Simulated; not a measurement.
**Charge state +1 of O_i (6-fold void) in SiO2 (P3_221)**

Aim: the structure, spin and electronic states of O_i (6-fold void) in SiO2 (P3_221) with charge +1. The model is a cell of 72 host atoms with 1 O put in.

Main program and level: unnamed code; plane-wave PAW DFT, PBEsol; relaxation and single points of a defect supercell at fixed charge in a uniform background.

## (1) Set-up

The cell holds 73 atoms: 24 Si and 49 O. Its edges and angles: a = 9.896 Å, b = 9.896 Å, c = 10.882 Å, α = 90.0°, β = 90.0°, γ = 120.0°. It derives from SiO2 (space group P3_221). Nearest the centre at fractional (0.463, 0.173, 0.405): O73 at 0.00 Å, O9 at 2.18 Å, Si3 at 2.18 Å, O17 at 2.19 Å, O40 at 2.19 Å, O23 at 2.19 Å, O7 at 2.37 Å, O43 at 2.63 Å. The cell carries charge +1.

Screening for the image-charge correction: ε∞ = (2.49, 2.49, 2.52), ε0 = (4.62, 4.62, 4.85), from a response run on this crystal (DFPT, PBEsol) at that run's own cell.

The cell's shortest repeat is 9.9 Å.

The total moment is held at 1 μB.

## (2) Geometry, PBEsol

Each atom starts 0.05 Å or so off its site in a random direction. Forces are taken at one point at (¼, ¼, ¼). The cell holds 1 electron fewer than the neutral one, with a uniform background that keeps it neutral on the whole. The electron count is odd, so at least one spin is unpaired; this run locks the moment at 1 μB.

qp1_M1.relax/input.yaml reads:

```yaml
crystal:
  lattice:
    - [9.89597334, 0.0, 0.0]
    - [-4.94798667, 8.57016431, 0.0]
    - [0.0, 0.0, 10.88247842]
  atoms:
    - { symbol: Si, position: [0.0, 0.23518716, 0.16666667] }
    - { symbol: Si, position: [0.26481284, 0.26481284, 0.0] }
    - { symbol: Si, position: [0.23518716, 0.0, 0.33333333] }
    - { symbol: O, position: [0.0728039, 0.36653248, 0.27390324] }
    - { symbol: O, position: [0.29372858, 0.4271961, 0.44056991] }
    - { symbol: O, position: [0.13346752, 0.20627142, 0.10723658] }
    - { symbol: O, position: [0.20627142, 0.13346752, 0.39276342] }
    - { symbol: O, position: [0.4271961, 0.29372858, 0.05943009] }
    - { symbol: O, position: [0.36653248, 0.0728039, 0.22609676] }
    - { symbol: Si, position: [0.0, 0.23518716, 0.66666667] }
    - { symbol: Si, position: [0.26481284, 0.26481284, 0.5] }
    - { symbol: Si, position: [0.23518716, 0.0, 0.83333333] }
    - { symbol: O, position: [0.0728039, 0.36653248, 0.77390324] }
    - { symbol: O, position: [0.29372858, 0.4271961, 0.94056991] }
    - { symbol: O, position: [0.13346752, 0.20627142, 0.60723658] }
    - { symbol: O, position: [0.20627142, 0.13346752, 0.89276342] }
    - { symbol: O, position: [0.4271961, 0.29372858, 0.55943009] }
    - { symbol: O, position: [0.36653248, 0.0728039, 0.72609676] }
    - { symbol: Si, position: [0.0, 0.73518716, 0.16666667] }
    - { symbol: Si, position: [0.26481284, 0.76481284, 0.0] }
    - { symbol: Si, position: [0.23518716, 0.5, 0.33333333] }
    - { symbol: O, position: [0.0728039, 0.86653248, 0.27390324] }
    - { symbol: O, position: [0.29372858, 0.9271961, 0.44056991] }
    - { symbol: O, position: [0.13346752, 0.70627142, 0.10723658] }
    - { symbol: O, position: [0.20627142, 0.63346752, 0.39276342] }
    - { symbol: O, position: [0.4271961, 0.79372858, 0.05943009] }
    - { symbol: O, position: [0.36653248, 0.5728039, 0.22609676] }
    - { symbol: Si, position: [0.0, 0.73518716, 0.66666667] }
    - { symbol: Si, position: [0.26481284, 0.76481284, 0.5] }
    - { symbol: Si, position: [0.23518716, 0.5, 0.83333333] }
    - { symbol: O, position: [0.0728039, 0.86653248, 0.77390324] }
    - { symbol: O, position: [0.29372858, 0.9271961, 0.94056991] }
    - { symbol: O, position: [0.13346752, 0.70627142, 0.60723658] }
    - { symbol: O, position: [0.20627142, 0.63346752, 0.89276342] }
    - { symbol: O, position: [0.4271961, 0.79372858, 0.55943009] }
    - { symbol: O, position: [0.36653248, 0.5728039, 0.72609676] }
    - { symbol: Si, position: [0.5, 0.23518716, 0.16666667] }
    - { symbol: Si, position: [0.76481284, 0.26481284, 0.0] }
    - { symbol: Si, position: [0.73518716, 0.0, 0.33333333] }
    - { symbol: O, position: [0.5728039, 0.36653248, 0.27390324] }
    - { symbol: O, position: [0.79372858, 0.4271961, 0.44056991] }
    - { symbol: O, position: [0.63346752, 0.20627142, 0.10723658] }
    - { symbol: O, position: [0.70627142, 0.13346752, 0.39276342] }
    - { symbol: O, position: [0.9271961, 0.29372858, 0.05943009] }
    - { symbol: O, position: [0.86653248, 0.0728039, 0.22609676] }
    - { symbol: Si, position: [0.5, 0.23518716, 0.66666667] }
    - { symbol: Si, position: [0.76481284, 0.26481284, 0.5] }
    - { symbol: Si, position: [0.73518716, 0.0, 0.83333333] }
    - { symbol: O, position: [0.5728039, 0.36653248, 0.77390324] }
    - { symbol: O, position: [0.79372858, 0.4271961, 0.94056991] }
    - { symbol: O, position: [0.63346752, 0.20627142, 0.60723658] }
    - { symbol: O, position: [0.70627142, 0.13346752, 0.89276342] }
    - { symbol: O, position: [0.9271961, 0.29372858, 0.55943009] }
    - { symbol: O, position: [0.86653248, 0.0728039, 0.72609676] }
    - { symbol: Si, position: [0.5, 0.73518716, 0.16666667] }
    - { symbol: Si, position: [0.76481284, 0.76481284, 0.0] }
    - { symbol: Si, position: [0.73518716, 0.5, 0.33333333] }
    - { symbol: O, position: [0.5728039, 0.86653248, 0.27390324] }
    - { symbol: O, position: [0.79372858, 0.9271961, 0.44056991] }
    - { symbol: O, position: [0.63346752, 0.70627142, 0.10723658] }
    - { symbol: O, position: [0.70627142, 0.63346752, 0.39276342] }
    - { symbol: O, position: [0.9271961, 0.79372858, 0.05943009] }
    - { symbol: O, position: [0.86653248, 0.5728039, 0.22609676] }
    - { symbol: Si, position: [0.5, 0.73518716, 0.66666667] }
    - { symbol: Si, position: [0.76481284, 0.76481284, 0.5] }
    - { symbol: Si, position: [0.73518716, 0.5, 0.83333333] }
    - { symbol: O, position: [0.5728039, 0.86653248, 0.77390324] }
    - { symbol: O, position: [0.79372858, 0.9271961, 0.94056991] }
    - { symbol: O, position: [0.63346752, 0.70627142, 0.60723658] }
    - { symbol: O, position: [0.70627142, 0.63346752, 0.89276342] }
    - { symbol: O, position: [0.9271961, 0.79372858, 0.55943009] }
    - { symbol: O, position: [0.86653248, 0.5728039, 0.72609676] }
    - { symbol: O, position: [0.462931, 0.173328, 0.405135] }
  host:
    repeats: [2, 2, 2]
    atoms:
      - { symbol: Si, position: [0.0, 0.47037431, 0.33333333] }
      - { symbol: Si, position: [0.52962569, 0.52962569, 0.0] }
      # ... 7 more atoms of the perfect host
total_charge: 1
basis:
  ecutwfc: 420
  xc_grid: 2
hamiltonian:
  xc: pbesol
kpoints:
  mp_grid: { grid: [1, 1, 1], shift: [0.25, 0.25, 0.25] }
magnetization:
  spin_polarized: true
  initial_magnetization: 1
  spin_locking: { lock_magnetization: hard }
scf:
  occupations: { method: fixed }
  max_iter: 60
output:
  forces: true
  charged_corrections:
    epsilon: [2.49, 2.49, 2.52]
    static_epsilon: [4.62, 4.62, 4.85]
    defect_position: [0.462931, 0.173328, 0.405135]
relax:
  f_tol: 0.02
  max_steps: 80
  random_displacement: { amplitude: 0.05, seed: 2747 }
checkpoint:
  write: "../qp1_M1.relax.run"
  compress: false
  write_wavefunctions: true
  write_every: 100000
```

Launch:

```sh
dft run input.yaml --threads 8 --pin off --max-ram 22609MiB --backend cpu --events-out ev --progress --plain --runs-dir out
```

Numbers of over 12 decimals in the logs are rounded to 6 here.

Log:

```text
[... repeated set-up lines and file paths are left out, and long positions are rounded to six places ...]
Engine: dft, aarch64-unknown-linux-gnu
Pseudopotentials: kind: paw
Pseudopotential: Si, paw, valence charge 4, recommended cutoff 420 eV (normal), Si.paw
Pseudopotential: O, paw, valence charge 6, recommended cutoff 420 eV (normal), O.paw
Functional definition: PBEsol
  exchange = pbesol_x
  correlation = pbesol_c
Crystal: 73 atoms, lattice volume = 922.944 Å³
Basis set: ecut = 420 eV, 18049 PW (Γ), exchange–correlation on 144×144×150 points (8 copies of the dense FFT grid, shifted against one another)
Bands: 268, of which v1, the nominal top of the filled ones, is band 195 counted from 1 (194 counted from 0)
Symmetry: 1 space group operations
k-points: 1
Non-local potential: Si, projectors of the file, l = 0: 2, l = 1: 2, l = 2: 2
Non-local potential: O, projectors of the file, l = 0: 2, l = 1: 2, l = 2: 1
PAW form: soft (Blöchl's): semilocal exchange-correlation on the pseudo side does not see the compensation charge
PAW frozen core: Si, regenerated for the run's functional, and the local potential with it (the file was generated under x = pbe(κ = 0.804, μ = 0.219515), c = pbe(β = 0.066725))
PAW frozen core: O, regenerated for the run's functional, and the local potential with it (the file was generated under x = pbe(κ = 0.804, μ = 0.219515), c = pbe(β = 0.066725))
PAW one-centre angular grid: Si, 110 points (default); XC on 64 Gauss nodes
PAW one-centre angular grid: O, 110 points (default); XC on 64 Gauss nodes
Initial density: superposition of atomic densities (chi_scale 0.1, normalization cell, long waves kept (reshape's long-wave potential 0.17 eV rms))
Starting moments: Σ|m| = 1 μB on 73 of 73 sites
Initial wavefunctions: pseudopotential atomic-orbital guess
Functional: x = pbesol(κ = 0.804, μ = 0.123457), c = pbesol(β = 0.046)
SCF iter   1: F=—  HF=-42515.195025 eV  |F-HF|=—  |Δ(HF+E_count)|=         —  Δρ=6.86e-2 (↑6.44e-2 ↓6.86e-2)  dr2=1.49e2  dr2_m=1.10e0  M=1.000 μB ∫|m|=1.049 μB  β_m=0.30  ethr=3.10e-3  ⟨swp⟩=5.0  Hψ=1738  notcnv=0  defer=142
preconditioner: auto → Resta (q_TF=auto, 2.362 Å⁻¹)  ε∞=2.8  [insulator: Δε(μ)=0.108 eV  Ē_g=17.826 eV  n_scr=212 (ndim 8)  ℏωp=24.1 eV  f_vac=0.007  ε∞_Penn≈2.8]
spin=Collinear: Resta preconditioning applied to the charge; magnetization (m = ρ↑ − ρ↓) channel mixes plain (no charge-response kernel on spin).
SCF iter   2: F=—  HF=-42479.896309 eV  |F-HF|=—  |Δ(HF+E_count)|=    3.53e1  Δρ=3.12e-2 (↑3.12e-2 ↓3.03e-2)  dr2=3.02e1  dr2_m=4.07e-1  M=1.000 μB ∫|m|=1.200 μB  β_m=0.39  ethr=3.10e-3  ⟨swp⟩=3.0  Hψ=955  notcnv=0  defer=143
SCF iter   3: F=—  HF=-42473.527463 eV  |F-HF|=—  |Δ(HF+E_count)|=    6.37e0  Δρ=2.16e-2 (↑2.08e-2 ↓2.16e-2)  dr2=9.33e0  dr2_m=3.18e-1  M=1.000 μB ∫|m|=1.114 μB  β_m=0.40  ethr=3.10e-3  ⟨swp⟩=3.0  Hψ=855  notcnv=0  defer=143
SCF iter   4: F=—  HF=-42473.690016 eV  |F-HF|=—  |Δ(HF+E_count)|=   1.63e-1  Δρ=2.35e-2 (↑2.35e-2 ↓2.33e-2)  dr2=2.91e1  dr2_m=3.89e-2  M=1.000 μB ∫|m|=1.067 μB  β_m=0.48  ethr=2.40e-3  ⟨swp⟩=2.0  Hψ=799  notcnv=0  defer=143  recentre
SCF iter   5: F=—  HF=-42474.140270 eV  |F-HF|=—  |Δ(HF+E_count)|=   4.50e-1  Δρ=1.57e-2 (↑1.49e-2 ↓1.57e-2)  dr2=6.83e0  dr2_m=1.06e-1  M=1.000 μB ∫|m|=1.170 μB  β_m=0.42  ethr=2.40e-3  ⟨swp⟩=3.0  Hψ=701  notcnv=0  defer=143
SCF iter   6: F=—  HF=-42473.556971 eV  |F-HF|=—  |Δ(HF+E_count)|=   5.83e-1  Δρ=9.89e-3 (↑9.89e-3 ↓9.71e-3)  dr2=3.52e0  dr2_m=4.60e-2  M=1.000 μB ∫|m|=1.234 μB  β_m=0.55  ethr=1.76e-3  ⟨swp⟩=2.0  Hψ=557  notcnv=0  defer=143
SCF iter   7: F=—  HF=-42473.340391 eV  |F-HF|=—  |Δ(HF+E_count)|=   2.17e-1  Δρ=8.92e-3 (↑8.92e-3 ↓7.07e-3)  dr2=2.43e0  dr2_m=1.10e-1  M=1.000 μB ∫|m|=1.452 μB  β_m=0.47  ethr=9.06e-4  ⟨swp⟩=2.0  Hψ=598  notcnv=0  defer=143
SCF iter   8: F=—  HF=-42473.189633 eV  |F-HF|=—  |Δ(HF+E_count)|=   1.51e-1  Δρ=6.43e-3 (↑6.43e-3 ↓6.35e-3)  dr2=1.38e0  dr2_m=1.61e-1  M=1.000 μB ∫|m|=1.582 μB  β_m=0.74  ethr=6.25e-4  ⟨swp⟩=2.0  Hψ=554  notcnv=0  defer=140
SCF iter   9: F=—  HF=-42473.213407 eV  |F-HF|=—  |Δ(HF+E_count)|=   2.38e-2  Δρ=5.52e-3 (↑4.88e-3 ↓5.52e-3)  dr2=1.06e0  dr2_m=9.76e-2  M=1.000 μB ∫|m|=1.829 μB  β_m=0.59  ethr=3.56e-4  ⟨swp⟩=2.0  Hψ=697  notcnv=0  defer=143
SCF iter  10: F=—  HF=-42473.167044 eV  |F-HF|=—  |Δ(HF+E_count)|=   4.64e-2  Δρ=3.90e-3 (↑3.76e-3 ↓3.90e-3)  dr2=6.89e-1  dr2_m=2.34e-3  M=1.000 μB ∫|m|=1.853 μB  β_m=0.64  ethr=2.72e-4  ⟨swp⟩=2.0  Hψ=821  notcnv=0  defer=143
SCF iter  11: F=—  HF=-42473.093808 eV  |F-HF|=—  |Δ(HF+E_count)|=   7.32e-2  Δρ=2.81e-3 (↑2.81e-3 ↓2.75e-3)  dr2=3.54e-1  dr2_m=9.05e-3  M=1.000 μB ∫|m|=1.918 μB  β_m=0.70  ethr=1.77e-4  ⟨swp⟩=2.0  Hψ=479  notcnv=0  defer=143
SCF iter  12: F=—  HF=-42473.475337 eV  |F-HF|=—  |Δ(HF+E_count)|=   3.82e-1  Δρ=2.00e-2 (↑2.00e-2 ↓1.69e-3)  dr2=5.83e0  dr2_m=8.66e-1  M=1.000 μB ∫|m|=2.976 μB  β_m=0.51  ethr=9.09e-5  ⟨swp⟩=3.0  Hψ=703  notcnv=0  defer=143  recentre
SCF iter  13: F=—  HF=-42473.152180 eV  |F-HF|=—  |Δ(HF+E_count)|=   3.23e-1  Δρ=1.54e-2 (↑1.54e-2 ↓9.90e-4)  dr2=3.00e0  dr2_m=5.63e-1  M=1.000 μB ∫|m|=2.944 μB  β_m=0.37  ethr=9.09e-5  ⟨swp⟩=2.5  Hψ=705  notcnv=0  defer=143
[...]
relax step  10: F+E_penalty+E_count = -42477.41638969 eV  Δ(F+E_penalty+E_count) = +2.857e-2 eV  max|allowed force component| = 4.203e-1 eV/Å  Δτ_max = 0.2000 Å  (7 SCF iters, dr2 threshold 3.23e-5 eV, rejected (line search))
relax step  11: F+E_penalty+E_count = -42477.48297688 eV  Δ(F+E_penalty+E_count) = -3.802e-2 eV  max|allowed force component| = 1.048e-1 eV/Å  Δτ_max = 0.0922 Å  (10 SCF iters, accepted)
relax step  12: F+E_penalty+E_count = -42477.48570770 eV  Δ(F+E_penalty+E_count) = -2.731e-3 eV  max|allowed force component| = 1.221e-1 eV/Å  Δτ_max = 0.0397 Å  (9 SCF iters, dr2 threshold 6.87e-7 eV, accepted)
relax step  13: F+E_penalty+E_count = -42477.48838736 eV  Δ(F+E_penalty+E_count) = -2.680e-3 eV  max|allowed force component| = 4.653e-2 eV/Å  Δτ_max = 0.0462 Å  (8 SCF iters, dr2 threshold 9.31e-7 eV, accepted)
relax step  14: F+E_penalty+E_count = -42477.48919262 eV  Δ(F+E_penalty+E_count) = -8.053e-4 eV  max|allowed force component| = 4.290e-2 eV/Å  Δτ_max = 0.0354 Å  (9 SCF iters, accepted)
[...]
relax step  15: F+E_penalty+E_count = -42477.48946071 eV  Δ(F+E_penalty+E_count) = -2.681e-4 eV  max|allowed force component| = 8.330e-3 eV/Å  Δτ_max = 0.0070 Å  (7 SCF iters, accepted)
NSCF: frozen V_eff on 1 k-points
the band table was solved once a step of the walk had ended and its energy, with any forces and stress, was formed, with the checks that follow a solve (2855 applications of the Hamiltonian). They found nothing against the state; [...]
SCF converged after 7 iterations
Stability checked in part: among states of this total moment the steps that led to this state did not find it unstable. No probe was made; neither looks for a lower state of another moment (fixed_total_moment; see scf.lower_state_search)
Magnetization: 1.0000 μB (195.0000 up, 194.0000 down)
Absolute magnetization: 1.0754 μB (∫|ρ↑−ρ↓|, with the PAW one-centre terms)
Spin contamination: 0.0021 ħ² per cell (⟨S²⟩ above its minimum at these occupations)
Per-site moments (μB) at R_I (Å): [(3.4225035497203044e-6, 0.667494), (4.444567484565354e-5, 0.667090), (-0.000309563, 0.664026), [... 70 left out ...]
Free energy (F): -42477.489461 eV
Harris-Foulkes:  -42477.489461 eV  (|F-HF|=1.97e-8)
Internal energy: -42477.489461 eV  (E = F + TS)
E sigma→0 (E₀):  -42477.489461 eV
Fermi energy:    2.429468 (↑ 2.422648, ↓ 2.429468) eV
--- Per-component energies (eV) ---
  E_band       = -1734.684445
  E_kinetic    = 9771.245480
  E_local      = -24031.404573  (includes V_loc(G=0)·N_el)
  E_nonlocal   = 2949.143976
  E_hartree    = 8583.920524
  E_xc         = -4896.931211
  E_vxc        = -5724.517247  (∫ρ·V_xc dr)
  E_paw        = -19489.302726  (= ΣΔE_a)
  E_vpaw       = -1867.119799  (= ΣTr[D̂ρ^β])
  E_aug_tail   = 0.126381  (compensation charges beyond the density's cutoff)
  E_ewald      = -15366.773875
  E_core_change = 2.486563  (= ΣΔE_core)
  E_smearing   = -0.000000  (= −TS)
  E_closure    = -0.000000  (closes the sum)
  E_deformation_potential = 11.802315  (in the stress; not in F)
  Σ components = -42477.489461   (vs F -42477.489461, Δ=0.00e0)
--- Forces (eV/Å), atoms counted from 1 ---
  atom   1  Si    -0.00254265     0.00041231     0.00126823
  atom   2  Si     0.00101133     0.00073971    -0.00016462
  atom   3  Si     0.00005562    -0.00185438     0.00090369
  [... 3 atoms left out ...]
  atom   7  O      0.00041238    -0.00151607    -0.00162470
  [... 1 atom left out ...]
  atom   9  O      0.00222899     0.00304357    -0.00499184
  [... 7 atoms left out ...]
  atom  17  O      0.00064246    -0.00071853     0.00141577
  [... 5 atoms left out ...]
  atom  23  O      0.00447119     0.00070731     0.00264797
  [... 13 atoms left out ...]
  atom  37  Si     0.00327846    -0.00371697     0.00042989
  [... 2 atoms left out ...]
  atom  40  O     -0.00023690    -0.00304708     0.00030647
  [... 2 atoms left out ...]
  atom  43  O     -0.00178810     0.00234928     0.00200905
  [... 7 atoms left out ...]
  atom  51  O      0.00445647    -0.00234342     0.00373873
  [... 21 atoms left out ...]
  atom  73  O     -0.00833058    -0.00509497     0.00232586
  max |Σ_I F_I| component: 3.78e-5 eV/Å
--- Charged-cell corrections in eV (Makov–Payne, q = +1.000 e, ε = [4.620, 4.620, 4.850]) ---
  F (periodic)     = -42477.489461  (uncorrected; the corrections below are reported, never added to it)
  E_corr1          = +0.447357  (monopole, q²α_M/2ε̄L, of the cell on which ε is isotropic)
  F Makov-Payne    = -42477.042104  (F + E_corr1; no measured alignment; for a localised charge, not one spread in a band: unchecked)
  no potential alignment in this run, which stands beside a crystal: run the host's input off dft write-host-input, and read the two finished runs by dft place-levels (neither reads a slab, a wire or a sheet, whose cell leaves a vacuum)
--- Band table (eV) ---
  k-point 0 ↑: bands = ["-21.2809", "-16.7758", "-16.6599", "-16.5423", [... 260 left out ...] "14.0247", "14.1098", "14.1543", "14.1815"]
  k-point 0 ↓: bands = ["-20.8220", "-16.7700", "-16.6504", "-16.5375", [... 260 left out ...] "14.0302", "14.1185", "14.1603", "14.1881"]
--- Relaxed structure (15 steps of the walk, 14 accepted, 0 SCFs on fresh bases) ---
  F+E_penalty+E_count = -42477.48946071 eV   max|allowed force component| = 8.330e-3 eV/Å
  atoms:
    - { symbol: Si, position: [-0.004005, 0.234857, 0.164417] }
    - { symbol: Si, position: [0.262775, 0.268111, -0.001963] }
    - { symbol: Si, position: [0.226778, -0.004678, 0.332626] }
    [... 3 atoms left out ...]
    - { symbol: O, position: [0.173670, 0.110685, 0.398604] }
    [... 1 atom left out ...]
    - { symbol: O, position: [0.359018, 0.081351, 0.228009] }
    [... 7 atoms left out ...]
    - { symbol: O, position: [0.419962, 0.264510, 0.548034] }
    [... 5 atoms left out ...]
    - { symbol: O, position: [0.288349, 0.922913, 0.438061] }
    [... 13 atoms left out ...]
    - { symbol: Si, position: [0.496566, 0.236786, 0.163527] }
    [... 2 atoms left out ...]
    - { symbol: O, position: [0.579807, 0.373657, 0.267092] }
    [... 2 atoms left out ...]
    - { symbol: O, position: [0.703847, 0.129686, 0.396078] }
    [... 7 atoms left out ...]
    - { symbol: O, position: [0.649225, 0.212395, 0.616403] }
    [... 21 atoms left out ...]
    - { symbol: O, position: [0.472792, 0.227733, 0.443790] }
```

Wall time 6.6 min (8 threads of Arm Neoverse V2, shared host); peak memory 2.8 GiB.

Relaxation path:

| step | energy less that of the first step (eV) | largest force component (eV/Å) |
| --- | --- | --- |
| 1 | 0.0000 | 3.9138 |
| 2 | -1.6143 | 2.6736 |
| 3 | -2.8456 | 0.5754 |
| 4 | -2.9856 | 0.7396 |
| 5 | -3.4512 | 1.6228 |
| 6 | -3.9236 | 1.2126 |
| 7 | -4.1943 | 0.7995 |
| 8 | -4.2447 | 1.4062 |
| 9 | -4.3370 | 0.5026 |
| 10 | -4.3084 | 0.4203 |
| 11 | -4.3750 | 0.1048 |
| 12 | -4.3778 | 0.1221 |
| 13 | -4.3804 | 0.0465 |
| 14 | -4.3813 | 0.0429 |
| 15 | -4.3815 | 0.0083 |

Relaxation step 10 was tried and not accepted.

The atoms that moved most (Å, from the sites as typed, ahead of the random displacement, the mean shift of all atoms taken out):

| atom | dx | dy | dz | length |
| --- | --- | --- | --- | --- |
| O73 | -0.171 | 0.464 | 0.420 | 0.649 |
| O7 | -0.209 | -0.197 | 0.063 | 0.294 |
| O17 | 0.074 | -0.252 | -0.125 | 0.291 |
| Si46 | 0.170 | -0.063 | 0.151 | 0.236 |
| Si11 | -0.184 | -0.117 | -0.066 | 0.228 |
| O51 | 0.127 | 0.051 | 0.099 | 0.168 |
| O15 | 0.056 | 0.072 | 0.128 | 0.157 |
| O9 | -0.116 | 0.071 | 0.020 | 0.137 |

The largest force component ends at 0.0083 eV/Å, within the tolerance of 0.02 eV/Å. The energy fell by 4.38 eV, counted from the randomly displaced start.

Neighbours of O73 at the end:

| atom | distance (Å) |
| --- | --- |
| O17 | 1.372 |
| O40 | 2.318 |
| Si11 | 2.496 |
| Si46 | 2.608 |
| O51 | 2.620 |
| O7 | 2.630 |
| O23 | 2.632 |
| Si3 | 2.661 |
| O9 | 2.692 |

Among the atoms that came to bonding distance: O17–O73 1.37 Å (from 2.19).

(Continued in part 2 of 2.)

[Logs are printed without paths, hosts, clocks, repeated set-up lines and the standing remarks that a program may print on its own settings, such as how far it seeks lower states.]

[Hosts, paths, dates, database ids (printed as entryN), source tags and the programs' standing remarks are cut or masked in the printed files.]

[A defect's name tells the site on which it was built; relaxed atoms can leave that site.]

[For some hosts the program warned that the k-mesh of the response run may be too coarse for force constants and the static dielectric constant; such warnings are not shown here.]
